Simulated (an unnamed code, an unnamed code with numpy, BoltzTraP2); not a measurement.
## KLuS2: polar coupling, polarons and model mobilities

Aim: how strongly do carriers in KLuS2 couple to the lattice, and what mobility can be expected?

Method: DFT PBEsol, scalar-relativistic, plane waves, PAW, in the unnamed code.

**1. The starting structure**

It takes space group R-3m (No. 166, trigonal). Conventional cell: a = 3.949 Å, b = 3.949 Å, c = 21.871 Å, α = 90.00°, β = 90.00°, γ = 120.00°. K has 6 S at 3.15 Å nearest. Nearest to Lu lie 6 S at 2.71 Å. Nearest to S lie 3 Lu at 2.71 Å and 3 K at 3.15 Å. Farther neighbours and most contacts between anions are not listed.

**2. The cell as tabulated**

The cell keeps its given size, so that the results do not carry the functional's error in volume. The ions relax in it.

File input.yaml:

```yaml
crystal:
  lattice:
    - [1.9745, 1.139978, 7.290333]
    - [-1.9745, 1.139978, 7.290333]
    - [0.0, -2.279956, 7.290333]
  atoms:
    - { symbol: K, position: [1.0, 0.0, 0.0] }
    - { symbol: Lu, position: [0.5, 0.5, 0.5] }
    - { symbol: S, position: [0.23369, 0.23369, 0.23369] }
    - { symbol: S, position: [0.76631, 0.76631, 0.76631] }
kpoints:
  mp_grid: { grid: [9, 9, 9] }
hamiltonian:
  xc: pbesol
scf:
  occupations: { method: gaussian, width: 0.02 }
output:
  forces: true
  stress: true
  eigenvalues: true
  populations: true
  write_density: true
  write_potential: true
  elf: true
  volumetric_format: npy
relax:
  adjacent_minimum: "off"
  f_tol: 0.001
  max_steps: 60
```

Command:

```sh
$ dft run input.yaml --threads 2 --pin off --max-ram 5120MiB --backend cpu --events-out ev --progress --plain --runs-dir out
```

Numbers of over 12 decimals in the logs are rounded to 6 here.

What it wrote:

```text
[...]
atoms:
    - { symbol: K, position: [1.000000, 0.0, 0.0] }
    - { symbol: Lu, position: [0.5, 0.5, 0.5] }
    - { symbol: S, position: [0.232645, 0.232645, 0.232645] }
    - { symbol: S, position: [0.767355, 0.767355, 0.767355] }
--- Löwdin populations: 4 sites ---
  site symbol       q [e]
     0      K      8.2651
     1     Lu     24.4349
     2      S      6.5798
     3      S      6.5798
  spilling = 0.003053 (of n_electrons = 46.000000)
[key lines of the parts left out:]
SCF converged after 4 iterations
Free energy (F): -17904.837125 eV
Fermi energy:    8.089046 eV
P = ⅓ Tr σ = -1.2946 GPa (-12.946 kbar)
```

Run time: 21 s. Hardware: 2 threads of Intel Xeon Platinum 8488C (Sapphire Rapids), shared host; peak memory 0.56 GiB.

Step by step:

```tsv
step	energy less that of the first step (eV)	largest force component (eV/Å)
1	0.0000	0.2000
2	0.0007	0.2150
3	-0.0046	0.0001
4	-0.0046	0.0001
```

Relaxation step 2 was tried and not accepted.

The run keeps the 12 symmetry operations that it works with, so distortions that break them were not tested.

The atoms that moved most (Å):

```tsv
atom	dx	dy	dz	length
S4	0.000	0.000	0.023	0.023
S3	0.000	0.000	-0.023	0.023
```

The relaxed structure:

```xyz
4
Lattice="1.9745 1.1400 7.2903 -1.9745 1.1400 7.2903 0.0000 -2.2800 7.2903" Properties=species:S:1:pos:R:3 pbc="T T T"
K     1.9745    1.1400    7.2903
Lu    0.0000    0.0000   10.9355
S     0.0000    0.0000    5.0882
S     0.0000    0.0000   16.7828
```

Numbers from this step:

```yaml
free_energy: -17904.8371 eV
pressure: -1.295 GPa
energy_per_atom: -4476.2093 eV
volume_per_atom: 24.61 Å³
vbm_k: 0, 0, 0
cbm_k: 0.1111, -0.4444, -0.4444
gap_on_the_ground_state_mesh: 2.223 eV
direct_gap_on_the_ground_state_mesh: 3.069 eV
```

The relaxation ends 1.1 meV an atom lower, with a largest force component of 1.3e-4 eV/Å.

**3. Effective masses**

The curvature is taken from levels at small steps around each extremum, in 13 directions and at two step lengths.

File input.yaml:

```yaml
crystal:
  lattice:
    - [1.9744999078, 1.1399780533, 7.290333]
    - [-1.9744999078, 1.1399780533, 7.290333]
    - [0.0, -2.2799561065, 7.290333]
  atoms:
    - { symbol: K, position: [1.0, 0.0, 0.0] }
    - { symbol: Lu, position: [0.5, 0.5, 0.5] }
    - { symbol: S, position: [0.23264479, 0.23264479, 0.23264479] }
    - { symbol: S, position: [0.76735521, 0.76735521, 0.76735521] }
kpoints:
  mp_grid: { grid: [9, 9, 9] }
hamiltonian:
  xc: pbesol
scf:
  occupations: { method: gaussian, width: 0.01 }
  n_extra_bands: 10
output:
  eigenvalues: true
  eigenstates:
    kpoints:
      - [0.0, -0.5, -0.5]
      - [0.002514011, -0.502514011, -0.5]
      - [0.001451465, -0.498548535, -0.50290293]
      - [0.00928234, -0.49071766, -0.49071766]
      - [0.002804015, -0.500751334, -0.502052682]
      - [0.000751334, -0.502804015, -0.497947318]
      - [0.00834128, -0.495214069, -0.493436394]
      - [-0.004785931, -0.50834128, -0.506563606]
      [... 98 more points cut here ...]
checkpoint:
  read: start.run
  write: ck
  compress: false
  write_wavefunctions: false
  write_every: 100000
```

What it wrote:

```text
Warning: checkpoint.read: basis.xc_grid differs: saved 2, current 1 (points along each axis for each point of the dense box; where the key is left out runs that use forces, runs that use the stress, dielectric runs by a finite field, finite-displacement phonons, runs of phonons.displacement_patterns under a GGA or a meta-GGA, phonons by method: dfpt, dielectric runs by the response, runs on support functions, runs on [...]
[...]
--- Band table (eV; the first three rows and the last of 85) ---
  k-point 0: bands = [... 19 lower, 5.1919, 6.6474, 6.9777, 6.9777, 10.4142, 10.6115, 10.6115, 10.6535, ... 6 higher]
  k-point 1: bands = [... 19 lower, 5.2380, 6.3710, 6.6903, 6.8041, 10.4410, 10.6884, 10.8979, 11.1648, ... 6 higher]
  k-point 2: bands = [... 19 lower, 5.3418, 5.3723, 6.4536, 6.6020, 10.0950, 11.2198, 11.5165, 11.9059, ... 6 higher]
  k-point 84: bands = [... 19 lower, 5.2736, 6.1641, 6.4012, 6.7292, 10.3385, 10.9363, 11.0460, 11.7861, ... 6 higher]
[key lines of the parts left out:]
SCF converged after 2 iterations
Free energy (F): -17904.837168 eV
Fermi energy:    8.089127 eV
```

It took 7.6 s on 2 threads; peak memory 0.55 GiB; 15 s of CPU time.

Numbers from this step:

| Quantity | Value |
| --- | --- |
| free energy | -17904.8372 eV |
| gap | 2.194 eV |
| least direct gap at the extrema | 3.062 eV |

Principal masses from central differences at 0.008 and 0.03 1/Å; none where several bands meet, where no mass tensor could be fitted or where the gap at the point is too small for a parabola. Band extrema:

```tsv
band	point	k1	k2	k3	valleys in the zone	degeneracy	E - E_VBM (eV)	direct gap there (eV)	m1 (m_e)	m2 (m_e)	m3 (m_e)	DOS mass of one valley (m_e)	conductivity mass (m_e)	non-parabolicity (1/eV)
conduction	F	0	-0.5	-0.5	3	1	2.194	3.062	0.288	0.527	1.93	0.664	0.51	-
valence	Γ	0	0	0	1	2	0	3.437	-	-	-	-	-	-
```

The refined gap is 2.194 eV, 29 meV under the value on the ground-state mesh, which misses an extremum. Spin–orbit coupling is left out, and with these heavy atoms it can move the edges and change the masses.

**4. Deformation potentials**

Levels of different cells share no zero. Differences between bands need none; single edges are taken against a deep semicore band.

This step: DFT PBEsol, scalar-relativistic, plane waves, PAW (unnamed code with numpy post-processing).

This step gave:

| Item | Value |
| --- | --- |
| modulus for uniform scaling (Voigt) | 43.7 GPa |
| conduction volume potential | 4.628 eV, from the deepest semicore band |
| valence volume potential | 1.67 eV, from the deepest semicore band |
| longitudinal constants | 94.1, 94.1, 76.8 GPa, along x, y and z of the run's Cartesian frame, ions relaxed |
| effective acoustic potentials | 4.41, 2.28 eV, electrons and holes, as the scattering model takes them: the volume part, with a shear part where a uniaxial potential or b and d were obtained; below cubic symmetry the r.m.s. over the strain directions that were run, each counted once |
| bulk modulus | 43.3 GPa |
| volume deformation potential of the gap | 2.958 eV, dE_gap/dlnV |
| pressure coefficient of the gap | -63.3 meV/GPa |

Central differences at +-0.005; hydro per unit volume strain; mean over a degenerate set; potential at the nuclei: smooth potential under a Gaussian of 0.2 Å, mean over atoms; neither reference gives absolute potentials. Deformation, by row:

```tsv
strain	band	point	kx (Å⁻¹)	ky (Å⁻¹)	kz (Å⁻¹)	dE/d(strain), from the electrostatic potential at the nuclei (eV)	the same from the deepest semicore band (eV)	lowest branch less the mean (eV)	highest branch less the mean (eV)
hydro	conduction	F	0.796	0.459	-0.287	-	4.628	-	-
hydro	valence	Γ	0	0	0	-	1.67	0	0
xx	conduction	F	0.796	0.459	-0.287	-	5.932	-	-
xx	conduction	F	0	-0.919	-0.287	-	5.31	-	-
xx	valence	Γ	0	0	0	-	1.59	-2.094	2.094
zz	conduction	F	0.796	0.459	-0.287	-	2.454	-	-
zz	valence	Γ	0	0	0	-	1.866	0	0
```

One per cent more volume, by uniform scaling, moves the gap of 2.19 eV by +30 meV.

**5. Linear response at Γ**

Polar scattering is set by the two dielectric constants and the longitudinal optical modes, which linear response at the zone centre gives.

This step: DFT PBEsol, scalar-relativistic, plane waves, PAW (unnamed code).

input.yaml, the sections that differ from step 3:

```yaml
scf:
  occupations: { method: fixed }
output:
  eigenvalues: true
phonons:
  method: dfpt
  dielectric: true
  rigid_motions: translations
# crystal, kpoints, hamiltonian: as in step 3
# checkpoint: removed
```

What it wrote:

```text
[...]
Crystal: 4 atoms, lattice volume = 98.458 Å³
Basis set: ecut = 420 eV, 1975 PW (Γ), exchange–correlation on 108×108×108 points (8 copies of the dense FFT grid, shifted against one another)
Bands: 28, of which v1, the nominal top of the filled ones, is band 23 counted from 1 (22 counted from 0)
Symmetry: 12 space group operations
k-points: 205 of 729 (irreducible under 2 space group operations, time reversal used)
[...]
optical modes at Γ + LO–TO along q̂ = [1.0000, 0.0000, 0.0000]:
      ω (cm⁻¹)  modes    IR ((D/Å)²/amu)
[...]
optical modes at Γ + LO–TO along q̂ = [0.0000, 1.0000, 0.0000]:
      ω (cm⁻¹)  modes    IR ((D/Å)²/amu)
[...]
optical modes at Γ + LO–TO along q̂ = [0.0000, 0.0000, 1.0000]:
      ω (cm⁻¹)  modes    IR ((D/Å)²/amu)
[...]
174.56      2            25.8638
        212.93      2             0.0000
        272.95      1             0.0000
        288.13      1             6.0361
[key lines of the parts left out:]
SCF converged after 11 iterations
Free energy (F): -17904.837125 eV
Fermi energy:    6.977711 eV
```

The job ended after 7.2 min (2 threads; peak memory 2.7 GiB).

This step gave:

* free energy: -17904.8371 eV
* point group: -3m

ε∞:

```
5.52 0.00 0.00
0.00 5.52 0.00
0.00 0.00 4.15
```

ε₀ (ions relaxed, fixed cell):

```
14.80  0.00  0.00
 0.00 14.80  0.00
 0.00  0.00  8.11
```

Born charge (rows field, columns displacement) (e), principal values of the symmetric part by kind of site:

```tsv
atom	atoms with these values	low	middle	high	mean
K1	1	1.01	1.01	1.79	1.27
Lu2	1	1.71	4.25	4.25	3.41
S3	2	-2.63	-2.63	-1.75	-2.34
```

In full for K1:

```
1.01 0.00 0.00
0.00 1.01 0.00
0.00 0.00 1.79
```

Transverse modes. Lines of the infrared spectrum (strongest = 100):

```tsv
position (cm⁻¹)	label	IR intensity ((D/A)^2/amu), degenerate modes summed, relative
94	Eu	0.3
153	A2u	10
175	Eu	100
213	Eg	0.0
235	A2u	16
273	A1g	0.0
```

No LO-TO term; unit eigenvectors of the mass-weighted matrix. The modes at Γ (shares of kinetic energy by element, %):

```tsv
mode	frequency (cm⁻¹)	symmetry	K %	Lu %	S %
1	0.0	-	14	63	23
2	0.0	-	14	63	23
3	0.0	-	14	63	23
4	93.5	Eu	79	21	0
5	93.5	Eu	79	21	0
6	152.8	A2u	86	9	6
7	174.6	Eu	7	16	77
8	174.6	Eu	7	16	77
9	212.9	Eg	0	0	100
10	212.9	Eg	0	0	100
11	235.0	A2u	0	28	71
12	272.9	A1g	0	0	100
```

Displacements in mode 4 (93.5 cm⁻¹), the largest set to 1:
```
K1   0.00  1.00  0.00
Lu2  0.00 -0.24  0.00
S3   0.00  0.05  0.00
S4   0.00  0.05  0.00
```

Displacements in mode 10 (212.9 cm⁻¹), the largest set to 1:
```
K1   0.00  0.00  0.00
Lu2  0.00  0.00  0.00
S3  -0.09 -1.00  0.00
S4   0.09  1.00  0.00
```

The ions raise the dielectric constant from 5.06 to 12.6, as means over the axes. At Γ itself the modes leave out the LO-TO term; with it the longitudinal polar modes lie above their transverse partners.

**6. Models fed with these numbers**

The masses and dielectric data now enter closed formulas: Feynman's polaron for polar coupling, and, with the potentials and the stiffness, relaxation times for acoustic, polar and impurity scattering.

This step: DFT PBEsol, scalar-relativistic, plane waves, PAW (unnamed code with numpy post-processing).

Numbers from this step:

- electron hydrogenic level: 43.9 meV, effective-mass donor or acceptor, conductivity mass and static constant
- electron bohr radius: 13 Å
- Fröhlich estimate of the gap shift: -145.3 meV, zero-point, weak-coupling estimate

Parabolic valleys; elastic rates added, polar scattering with in-scattering (Rode's ladder). Electrons at 300 K, model:

```tsv
n = N_ionised (cm^-3)	mobility (cm²/Vs)	|S| (uV/K)	conductivity (S/cm)	power factor (uW/cm K²)
1.00e15	44.3	1097	0.0071	0.00855
1.00e16	44.2	899	0.0707	0.0572
1.00e17	43.1	702	0.691	0.341
1.00e18	39.4	511	6.31	1.65
1.00e19	33.7	324	54	5.66
1.00e20	31.2	153	500	11.6
```

Parabolic valleys; elastic rates added, polar scattering with in-scattering (Rode's ladder). Holes at 300 K, model:

```tsv
n = N_ionised (cm^-3)	mobility (cm²/Vs)	|S| (uV/K)	conductivity (S/cm)	power factor (uW/cm K²)
1.00e15	25.1	1111	0.00402	0.00496
1.00e16	25	912	0.0401	0.0334
1.00e17	24.6	715	0.394	0.202
1.00e18	22.7	523	3.64	0.996
1.00e19	19.4	337	31	3.52
1.00e20	17.5	164	281	7.58
```

Isotropic Froehlich model, one effective LO mode; binding, v, w, mass and radius near 0 K, while the mobility takes v and w at 300 K. Polarons, by row:

```tsv
carrier	Froehlich alpha	alpha hw (meV)	Feynman binding energy (meV)	v	w	model mass v²/w² (band masses)	radius (Å)	Hellwarth mobility at 300 K (cm²/Vs)
electron	1.91	65.9	68	3.18	2.68	1.41	23.2	26.1
hole	2.3	79.4	82.4	3.25	2.62	1.53	17.4	13.1
```

300 K, model. The mobility by carriers; values in cm²/Vs:

```tsv
carriers (cm^-3)	electron, mobility	hole, mobility
1.0e15	44.3	25.1
1.0e16	44.2	25
1.0e17	43.1	24.6
1.0e18	39.4	22.7
1.0e19	33.7	19.4
1.0e20	31.2	17.5
```

Models at n = N_ionised = 1e16 cm^-3; no intervalley or optical deformation scattering. Electron mobility against temperature; values in cm²/Vs:

```tsv
temperature (K)	Hellwarth polaron	acoustic	polar optical	impurity	total
100	197	5220	1050	13600	735
150	69.2	2840	234	22100	205
200	42.1	1850	105	31400	96.8
300	26.1	1010	46.6	51900	44.2
400	20.5	653	31.8	74800	30.1
500	17.6	467	25.6	99500	24
700	14.5	282	20	1.5e5	18.4
```

Models at n = N_ionised = 1e16 cm^-3; no intervalley or optical deformation scattering. The hole mobility by temperature; values in cm²/Vs:

```tsv
temperature (K)	Hellwarth polaron	acoustic	polar optical	impurity	total
100	98.2	7400	577	10200	469
150	34.4	4030	129	16700	120
200	21	2620	57.5	23800	55.5
300	13.1	1420	25.6	39700	25
400	10.4	925	17.5	57300	17.1
500	9	662	14.1	76300	13.7
700	7.5	400	11	1.2e5	10.6
```

Formulas: α = (e²/4πε₀ħ)(1/ε∞ − 1/ε₀)√(m/2ħω) with the density-of-states mass of one valley; Feynman's variational v and w at temperature (Ōsaka), with Hellwarth's mobility on the conductivity mass; acoustic rate ∝ D² kT g(E)/C; Brooks–Herring impurities; elastic rates added at each energy, and the polar term solved with its in-scattering on Rode's ladder of energies E ± ħω; hydrogenic level 13.6 eV · m/ε₀² on the conductivity mass. The relaxation-time rows were computed again from the same inputs, since a first pass had left out the in-scattering and read low.

The models took:

| Item | Value |
| --- | --- |
| masses from | DFT PBEsol, scalar-relativistic, plane waves, PAW  |
| coupling from | DFT PBEsol, scalar-relativistic, plane waves, PAW  |
| ε∞ | 5.065  |
| ε static | 12.57  |
| LO energy | 34.58 meV, effective (Hellwarth-Biaggio B) |
| longitudinal modulus | 88.3 GPa |
| potential reference | deepest semicore band  |
| electron DOS mass | 0.664 m_e, one valley and band |
| electron conductivity mass | 0.51 m_e |
| electron valleys or bands | 3  |
| electron deformation potential | 4.41 eV (0.5 at least) |
| hole DOS mass | 0.964 m_e, one valley and band |
| hole conductivity mass | 0.77 m_e |
| hole valleys or bands | 2  |
| hole deformation potential | 2.28 eV (0.5 at least) |

**7. Summary of results**

```yaml
electron_polaron: α = 1.91, binding 68 meV, Hellwarth mobility (polar modes) 26.1 cm²/Vs at 300 K
hole_polaron: α = 2.3, binding 82.4 meV, Hellwarth mobility (polar modes) 13.1 cm²/Vs at 300 K
electron_mobility_model_300_k_1e17_cm_minus3: 43.1 cm²/Vs
hole_mobility_model_300_k_1e17_cm_minus3: 24.6 cm²/Vs
electron_hydrogenic_level: 43.9 meV, effective-mass donor or acceptor, conductivity mass and static constant
electron_bohr_radius: 13 Å
froehlich_estimate_of_the_gap_shift: -145.3 meV, zero-point, weak-coupling estimate
```

**Reading.** The relaxation-time mobilities include in-scattering, computed again from the inputs after a first pass without it. Both carriers couple with intermediate strength, and form large polarons of raised mass. The continuum model cannot tell whether a carrier traps itself on a few atoms, as holes do in many halides and oxides. Two models stand side by side: the polaron model dresses the carrier and counts polar modes alone, while the relaxation-time model keeps the bare mass and adds acoustic and impurity scattering, so their mobilities need not agree. Hellwarth's formula also reads low where kT is well under the phonon energy, by about 3kT/2ħω. For electrons at 300 K and 1e16 cm⁻³ the polar optical scattering limits the model's mobility. For holes at 300 K and 1e16 cm⁻³ the polar optical scattering limits the model's mobility. The masses differ strongly by direction, which one averaged mobility hides. These are closed-form models on parabolic, isotropic bands, good for trends. They leave out intervalley, optical deformation and piezoelectric scattering, so where polar coupling is weak the mobilities can be several times too high, for holes up to ten times. Semilocal functionals usually give gaps that are too small, and light masses that are too light along with them. Spin–orbit coupling is left out, which can shift and split bands of the heavier elements. The cell is held at the given size, where this functional leaves a pressure of -1.3 GPa; gaps, masses and elastic constants belong to that cell. Below cubic symmetry pressure strains the axes unequally, so the pressure coefficient is built from the potentials along the axes and differs from −a/B.

[Launcher and loader lines and one remark on files are left out of these logs.]

[Logs are printed without paths, hosts, clocks, repeated set-up lines and the standing remarks that a program may print on its own settings, such as how far it seeks lower states.]

[Hosts, paths, dates, database ids (printed as entryN), source tags and the programs' standing remarks are cut or masked in the printed files.]
